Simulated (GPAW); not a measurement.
## O K-edge XANES of O on a N site in Cu3N

Aim: near-edge spectra at the defect, next to it and farther off in O on a N site in Cu3N.

Main program and level: GPAW 26.7.0; X-ray absorption from dipole matrix elements to empty bands, plane-wave PAW PBE.

The database entry behind the starting cell differs from later determinations by our own check (0.1 to 0.3 % short, probably kX units), so it need not match the best structure at ambient conditions.

## (1) The structure

The cell holds 16 atoms: 12 Cu, 1 O and 3 N. Its edges and angles: a = 6.594 Å, b = 6.594 Å, c = 6.594 Å, α = 70.5°, β = 70.5°, γ = 109.5°. It derives from Cu3N. O on a N site, neutral, in a 16-site supercell of Cu3N.

Structure file:

```xyz
16
Lattice="3.8070 3.8070 3.8070 -3.8070 3.8070 -3.8070 -3.8070 3.8070 3.8070" Properties=species:S:1:pos:R:3 pbc="T T T"
Cu   -3.8070    3.8070   -1.9035
Cu    0.0000    3.8070    1.9035
Cu   -3.8070    3.8070    1.9035
Cu   -3.8070    7.6140    1.9035
Cu    0.0000    1.9035    0.0000
Cu    0.0000    5.7105    0.0000
Cu   -3.8070    5.7105    0.0000
Cu    0.0000    5.7105    3.8070
Cu   -1.9035    3.8070    3.8070
Cu   -1.9035    7.6140    3.8070
Cu   -1.9035    3.8070    0.0000
Cu    1.9035    3.8070    3.8070
O     0.0000    0.0000    0.0000
N     0.0000    3.8070    0.0000
N    -3.8070    3.8070    0.0000
N     0.0000    3.8070    3.8070
```

## (2) Relaxation

The cell was built by hand, so its atoms are relaxed first: near-edge features follow bond lengths closely.

The input, relax.py:

```python
import numpy as np
from ase import Atoms
from ase.parallel import parprint, paropen
from gpaw import GPAW, PW, FermiDirac, Mixer, MixerDif, setup_paths
from ase.optimize import BFGS

atoms = Atoms('Cu12ON3',
    cell=[[3.807, 3.807, 3.807],
     [-3.807, 3.807, -3.807],
     [-3.807, 3.807, 3.807]],
    scaled_positions=[[0, 0.75, 0.25],
     [0.5, 0.25, 0.25],
     [0, 0.25, 0.75],
     [0.5, 0.75, 0.75],
     [0.25, 0.25, 0],
     [0.75, 0.75, 0],
     [0.25, 0.75, 0.5],
     [0.75, 0.25, 0.5],
     [0.25, 0, 0.75],
     [0.75, 0.5, 0.75],
     [0.25, 0.5, 0.25],
     [0.75, 0, 0.25],
     [0, 0, 0],
     [0.5, 0.5, 0],
     [0, 0.5, 0.5],
     [0.5, 0, 0.5]],
    magmoms=[0.0, 0.0, 0.0, 0.0, 0.0, 0.0, 0.0, 0.0, 0.0, 0.0, 0.0, 0.0, 0.5, 0.0, 0.0, 0.0],
    pbc=True)
atoms.calc = GPAW(legacy_gpaw=True, mode=PW(450), xc='PBE', setups={},
    kpts={'size': (3, 3, 3), 'gamma': True}, occupations=FermiDirac(0.08),
    charge=0, mixer=MixerDif(0.05, 8, 50), maxiter=150,
    convergence={'density': 0.0001}, txt='relax.txt')
steps = []
opt = BFGS(atoms, logfile='-')
opt.attach(lambda: steps.append([atoms.get_potential_energy(), float(np.linalg.norm(atoms.get_forces(), axis=1).max())]))
done = opt.run(fmax=0.06, steps=35)
out = dict(done=bool(done), steps=steps, frac=atoms.get_scaled_positions().tolist())
import json
with paropen('out.json', 'w') as f:
    json.dump(out, f)
```

The run is started by

```
> OMP_NUM_THREADS=1 mpirun -n 4 gpaw python relax.py
```

Numbers of over 12 decimals in the logs are rounded to 6 here.

Log:

```text
Input parameters:
  convergence: {density: 0.0001}
  kpts: {gamma: True,
         size: (3, 3, 3)}
  maxiter: 150
  mixer: {backend: pulay,
          beta: 0.05,
          method: difference,
          nmaxold: 8,
          weight: 50}
  mode: {ecut: 450.000000,
         name: pw}
  occupations: {fixmagmom: False,
                name: fermi-dirac,
                width: 0.08}
  xc: PBE

Initialize ...

[...]
1    77      6.92286    0.00011      6.92286    0.00011

Fermi level: 6.19673

No gap
No difference between direct/indirect transitions

Forces in eV/Ang:
[...]
14 N    -0.00000    0.00000   -0.00000
 15 N     0.00000    0.00000    0.00000
Step     Time          Energy          fmax
BFGS:    0 22:32:03      -64.853561        0.873996
BFGS:    1 22:32:30      -64.906708        0.543295
BFGS:    2 22:33:00      -64.940146        0.000466
[key lines of the parts left out:]
Converged after 12 iterations.
Dipole moment: (0.000000, -0.000000, 0.000000) |e|*Ang
Free energy:    -64.940146
```

Wall time 2 min (4 MPI ranks of Arm Neoverse V2, shared host); peak memory 0.58 GiB; 8.1 min of CPU time.

In 2 steps the energy fell by 86 meV (energies extrapolated to zero smearing) and the largest force to 0.001 eV/Å. Atom 6 (Cu; the text counts from 1, the script from 0) is among those that moved most, by 0.03 Å.

## (3) The field without a hole

A plain self-consistent run shows whether there is a gap and which moments survive; both decide the set-up of the core-hole run.

The input, scf.py:

```python
import numpy as np
from ase import Atoms
from ase.parallel import parprint, paropen
from gpaw import GPAW, PW, FermiDirac, Mixer, MixerDif, setup_paths
from gpaw.test import gen
setup_paths.insert(0, '.')
gen('O', name='nch1s', xcname='PBE', corehole=(1, 0, 0), write_xml=True)
from gpaw.mpi import world
world.barrier()

atoms = Atoms('Cu12ON3',
    cell=[[3.807, 3.807, 3.807],
     [-3.807, 3.807, -3.807],
     [-3.807, 3.807, 3.807]],
    scaled_positions=[[0, 0.7456662, 0.2543338],
     [0.5, 0.25, 0.25],
     [0, 0.2543338, 0.7456662],
     [0.5, 0.75, 0.75],
     [0.2543338, 0.2543338, 0],
     [0.7456662, 0.7456662, 0],
     [0.25, 0.75, 0.5],
     [0.75, 0.25, 0.5],
     [0.2543338, 0, 0.7456662],
     [0.75, 0.5, 0.75],
     [0.25, 0.5, 0.25],
     [0.7456662, 0, 0.2543338],
     [0, 0, 0],
     [0.5, 0.5, 0],
     [0, 0.5, 0.5],
     [0.5, 0, 0.5]],
    magmoms=[0.0, 0.0, 0.0, 0.0, 0.0, 0.0, 0.0, 0.0, 0.0, 0.0, 0.0, 0.0, 0.5, 0.0, 0.0, 0.0],
    pbc=True)
atoms.calc = calc = GPAW(legacy_gpaw=True, mode=PW(450), xc='PBE', setups={12: 'nch1s'},
    kpts={'size': (5, 5, 5), 'gamma': True}, occupations=FermiDirac(0.05),
    charge=0, mixer=MixerDif(0.05, 8, 50), maxiter=150,
    convergence={'density': 0.0001}, txt='scf.txt')
energy = atoms.get_potential_energy() + calc.get_reference_energy()
ef = calc.get_fermi_level()
out = dict(energy=energy, fermi=ef, forces=atoms.get_forces().tolist(), magmoms=atoms.get_magnetic_moments().tolist())
parprint(f'all-electron energy {energy:.4f} eV, Fermi level {ef:.4f} eV')
ev = np.array([[calc.get_eigenvalues(k, s) for k in range(len(calc.get_ibz_k_points()))] for s in range(calc.get_number_of_spins())])
out['homo'], out['lumo'], out['counts'] = ev[ev < ef].max(), ev[ev > ef].min(), sorted(set((ev < ef).sum((0, 2)).tolist()))
out['filled'] = (ev[:, 0] < ef).sum(1).tolist()
import json
with paropen('out.json', 'w') as f:
    json.dump(out, f)
```

The run is started by

```
> OMP_NUM_THREADS=1 mpirun -n 4 gpaw python scf.py
```

Log:

```text
Input parameters:
  convergence: {density: 0.0001}
  kpts: {gamma: True,
         size: (5, 5, 5)}
  maxiter: 150
  mixer: {backend: pulay,
          beta: 0.05,
          method: difference,
          nmaxold: 8,
          weight: 50}
  mode: {ecut: 450.000000,
         name: pw}
  occupations: {fixmagmom: False,
                name: fermi-dirac,
                width: 0.05}
  setups: {12: nch1s}
  xc: PBE

Initialize ...

[... PAW data sets ...]

Reference energy: -546743.439021  # eV

Spin-polarized calculation.
Initial magnetic moment: 0.500000

[... convergence settings ...]
Symmetries present (total): 48
  [... symmetry matrices ...]

125 k-points: 5 x 5 x 5 Monkhorst-Pack grid
10 k-points in the irreducible part of the Brillouin zone
       k-points in crystal coordinates                weights
   0:     0.00000000    0.00000000    0.00000000          1/125
   1:     0.20000000    0.00000000    0.20000000         12/125
   2:     0.20000000    0.20000000    0.20000000          6/125
   3:     0.40000000    0.00000000    0.20000000         24/125
   4:     0.40000000    0.00000000    0.40000000         12/125
   5:     0.40000000    0.20000000   -0.20000000          8/125
   6:     0.40000000    0.20000000    0.40000000         24/125
   7:     0.40000000    0.40000000    0.00000000         24/125
   8:     0.40000000    0.40000000    0.20000000          8/125
   9:     0.40000000    0.40000000    0.40000000          6/125

Wave functions: Plane wave expansion
  Cutoff energy: 450.000 eV
  Number of coefficients (min, max): 4753, 4808
  Pulay-stress correction: 0.000000 eV/Ang^3 (de/decut=0.000000)
  Using FFTW library
  Wavefunction extrapolation:
    Improved wavefunction reuse through dual PAW basis

Occupation numbers: Fermi-Dirac:
  width: 0.0500  # eV

Eigensolver
   Davidson(niter=2)

Densities:
  Coarse grid: 35*35*35 grid
  Fine grid: 70*70*70 grid
  Total Charge: 0.000000

Density mixing:
  Method: difference
  Backend: pulay
  Linear mixing parameter: 0.05
  old densities: 8
  Width of damping distribution: 1.1
  Damping of long wavelength oscillations: 50

[... Hamiltonian set-up ...]
Number of atoms: 16
Number of atomic orbitals: 124
Number of bands in calculation: 97
Number of valence electrons: 153
Bands to converge: occupied

... initialized

Initializing position-dependent things.

Density initialized from atomic densities
Creating initial wave functions:
  97 bands from LCAO basis set

                Cu
                    Cu
            CuCu   N    Cu

         Cu        Cu

           Cu       Cu
         N    Cu   N
                  Cu
         Cu      O

Atomic positions and initial magnetic moments

Positions:
   0 Cu    -3.807000    3.807000   -1.870502    ( 0.0000,  0.0000,  0.0000)
   1 Cu     0.000000    3.807000    1.903500    ( 0.0000,  0.0000,  0.0000)
   2 Cu    -3.807000    3.807000    1.870502    ( 0.0000,  0.0000,  0.0000)
   3 Cu    -3.807000    7.614000    1.903500    ( 0.0000,  0.0000,  0.0000)
   4 Cu    -0.000000    1.936498   -0.000000    ( 0.0000,  0.0000,  0.0000)
   5 Cu    -0.000000    5.677502   -0.000000    ( 0.0000,  0.0000,  0.0000)
   6 Cu    -3.807000    5.710500    0.000000    ( 0.0000,  0.0000,  0.0000)
[...]
13 N      0.000000    3.807000    0.000000    ( 0.0000,  0.0000,  0.0000)
  14 N     -3.807000    3.807000    0.000000    ( 0.0000,  0.0000,  0.0000)
  15 N      0.000000    3.807000    3.807000    ( 0.0000,  0.0000,  0.0000)

Unit cell:
           periodic     x           y           z      points  spacing
  1. axis:    yes    3.807000    3.807000    3.807000    35     0.1538
  2. axis:    yes   -3.807000    3.807000   -3.807000    35     0.1538
  3. axis:    yes   -3.807000    3.807000    3.807000    35     0.1538

  Lengths:   6.593917   6.593917   6.593917
  Angles:   70.528779  70.528779 109.471221

[...]
iter:   9   -64.835069   -3.88  -2.86    -0.0001
iter:  10   -64.832270c  -4.33  -2.86    +0.0000
iter:  11   -64.838812c  -4.20  -2.88    +0.0000
iter:  12   -64.829067c  -3.68  -2.72    +0.0000
iter:  13   -64.834935c  -4.14  -3.28    -0.0000
iter:  14   -64.834752c  -5.87  -2.90    +0.0000
iter:  15   -64.831556c  -5.01  -2.89    +0.0000
iter:  16   -64.832244c  -5.26  -3.00    -0.0000
[...]
iter:  22   -64.827894c  -4.99  -3.54    -0.0000
iter:  23   -64.828009c  -5.19  -3.63    -0.0000
iter:  24   -64.827725c  -5.26  -4.05c   -0.0000
iter:  25   -64.827695c  -6.07  -3.96    -0.0000
iter:  26   -64.827707c  -6.91  -4.59c   -0.0000
iter:  27   -64.827704c  -8.28c -4.52c   -0.0000

Converged after 27 iterations.

Dipole moment: (-0.000000, -0.000000, -0.000000) |e|*Ang

Total magnetic moment: (0.000000, 0.000000, -0.000000)
Local magnetic moments:
   0 Cu ( 0.000000,  0.000000, -0.000000)
   1 Cu ( 0.000000,  0.000000,  0.000000)
   2 Cu ( 0.000000,  0.000000, -0.000000)
   3 Cu ( 0.000000,  0.000000,  0.000000)
   4 Cu ( 0.000000,  0.000000, -0.000000)
   5 Cu ( 0.000000,  0.000000, -0.000000)
   6 Cu ( 0.000000,  0.000000,  0.000000)
   7 Cu ( 0.000000,  0.000000,  0.000000)
   8 Cu ( 0.000000,  0.000000, -0.000000)
   9 Cu ( 0.000000,  0.000000,  0.000000)
  10 Cu ( 0.000000,  0.000000,  0.000000)
  11 Cu ( 0.000000,  0.000000, -0.000000)
  12 O  ( 0.000000,  0.000000, -0.000000)
  13 N  ( 0.000000,  0.000000,  0.000000)
  14 N  ( 0.000000,  0.000000,  0.000000)
  15 N  ( 0.000000,  0.000000,  0.000000)

Energy contributions relative to reference atoms: (reference = -546743.439021)

Kinetic:        -72.885561
Potential:      +50.712621
External:        +0.000000
XC:             -44.002751
Entropy (-ST):   -0.034116
Local:           +1.365046
SIC:             +0.000000
--------------------------
Free energy:    -64.844762
Extrapolated:   -64.827704

Spin contamination: 0.000000 electrons
Showing only first 2 kpts
                      Up                     Down
 Kpt  Band  Eigenvalues  Occupancy  Eigenvalues  Occupancy
  0    74      4.63750    1.00000      4.63750    1.00000
  0    75      4.63750    1.00000      4.63750    1.00000
  0    76      5.71648    0.99999      5.71648    0.99999
  0    77      5.71688    0.99999      5.71688    0.99999

  1    74      4.59506    1.00000      4.59506    1.00000
  1    75      4.79993    1.00000      4.79993    1.00000
  1    76      6.06255    0.99004      6.06255    0.99004
  1    77      6.26009    0.65654      6.26009    0.65654

Fermi level: 6.29249

No gap
No difference between direct/indirect transitions

Forces in eV/Ang:
  0 Cu   -0.00000   -0.00000    0.00983
  1 Cu   -0.00000    0.00000   -0.00000
  2 Cu    0.00000    0.00000   -0.00983
  3 Cu    0.00000   -0.00000    0.00000
  4 Cu    0.00000    0.00983    0.00000
  5 Cu    0.00000   -0.00983   -0.00000
  6 Cu    0.00000   -0.00000   -0.00000
[...]
13 N    -0.00000    0.00000    0.00000
 14 N    -0.00000    0.00000    0.00000
 15 N     0.00000   -0.00000    0.00000
Scalar-relativistic atomic PBE calculation for O (Oxygen, Z=8)
Core hole in 1s state (1s occupation: 2.0)
300 radial gridpoints.
|------------------------------------------------|
|------------------------------------------------|
[... the atom generator's iteration count ...]

Energy contributions:
-------------------------
Kinetic:      +74.889487
XC:            -8.275248
Potential:   -141.614183
-------------------------
Total:        -74.999944

state      eigenvalue         ekin         rmax
-----------------------------------------------
1s^2.0 :   -18.913699    29.145489        0.129
2s^2.0 :    -0.880545     3.220963        0.871
2p^4.0 :    -0.331818     2.539146        0.819
-----------------------------------------------
(units: Bohr and Hartree)

Generating PAW setup
Kinetic energy of the core from tauc = 58.337696
Cutoffs:
rc(s)=1.300
rc(p)=1.130
rc(d)=1.170
rc(vbar)=1.300
rc(comp)=1.260
rc(nct)=1.300

Kinetic energy of the core states: 58.290978
Charge: 0.0
Core electrons: 2.0
Valence electrons: 6.0
Pseudo-core charge: 0.000736
Shape function alpha=6.299
Pseudo-electron charge 5.680117
state    eigenvalue         norm
--------------------------------
2s(2) :    -0.880545     1.081993
*s    :     0.119455
2p(4) :    -0.331818     0.878848
*p    :     0.668182
*d    :     0.000000
--------------------------------

Diagonalizing with gridspacing h=0.050

state   all-electron     PAW
-------------------------------
2s:      -0.880545    -0.881653
2p:      -0.331818    -0.335594
*d:                    0.049820
*f:                    0.077145
-------------------------------
all-electron energy -546808.2667 eV, Fermi level 6.2925 eV
```

Run time: 2.6 min. Hardware: 4 MPI ranks; peak memory 0.4 GiB.

The mesh shows no gap, so the system is treated as a metal and the core electron is put at the Fermi level (neutral cell).

## (4) Cell without a hole, the energy reference

The photon energy needs a difference of total energies, so the cell and mesh of the coming hole run are first run without a hole.

scf.py, as its differences from that of step 3:

```diff
@@ -33,3 +33,3 @@
 atoms.calc = calc = GPAW(legacy_gpaw=True, mode=PW(450), xc='PBE', setups={12: 'nch1s'},
-    kpts={'size': (5, 5, 5), 'gamma': True}, occupations=FermiDirac(0.05),
+    kpts={'size': (4, 4, 4), 'gamma': True}, occupations=FermiDirac(0.1),
     charge=0, mixer=MixerDif(0.05, 8, 50), maxiter=150,
```

Log:

```text
Input parameters:
  convergence: {density: 0.0001}
  kpts: {gamma: True,
         size: (4, 4, 4)}
  maxiter: 150
  mixer: {backend: pulay,
          beta: 0.05,
          method: difference,
          nmaxold: 8,
          weight: 50}
  mode: {ecut: 450.000000,
         name: pw}
  occupations: {fixmagmom: False,
                name: fermi-dirac,
                width: 0.1}
  setups: {12: nch1s}
  xc: PBE

[...]
2s(2) :    -0.880545     1.081993
*s    :     0.119455
2p(4) :    -0.331818     0.878848
*p    :     0.668182
*d    :     0.000000
--------------------------------

Diagonalizing with gridspacing h=0.050

state   all-electron     PAW
-------------------------------
2s:      -0.880545    -0.881653
2p:      -0.331818    -0.335594
*d:                    0.049820
*f:                    0.077145
-------------------------------
all-electron energy -546808.3223 eV, Fermi level 6.2689 eV
[key lines of the parts left out:]
Converged after 18 iterations.
Dipole moment: (-0.000000, -0.000000, -0.000000) |e|*Ang
Free energy:    -64.932360
Fermi level: 6.26890
```

The job ended after 83 s (4 MPI ranks; peak memory 0.56 GiB).

Reference energy: -546808.322 eV with the cores included.

(Continued in part 2 of 3.)

[Banner, clock and machine lines of the logs are left out without a mark of their own.]

[Logs are printed without paths, hosts, clocks, repeated set-up lines and the standing remarks that a program may print on its own settings, such as how far it seeks lower states.]

[Hosts, paths, dates, database ids (printed as entryN), source tags and the programs' standing remarks are cut or masked in the printed files.]

[Lists of maxima count a maximum above −3 eV only where it reaches 4 % of the highest in the window and stands out from its surroundings by 2 % of it (1.5 % where it reaches 55 %); shoulders and weaker maxima are passed over, and of the rest the first, up to two pre-edge ones and the few strongest are named.]
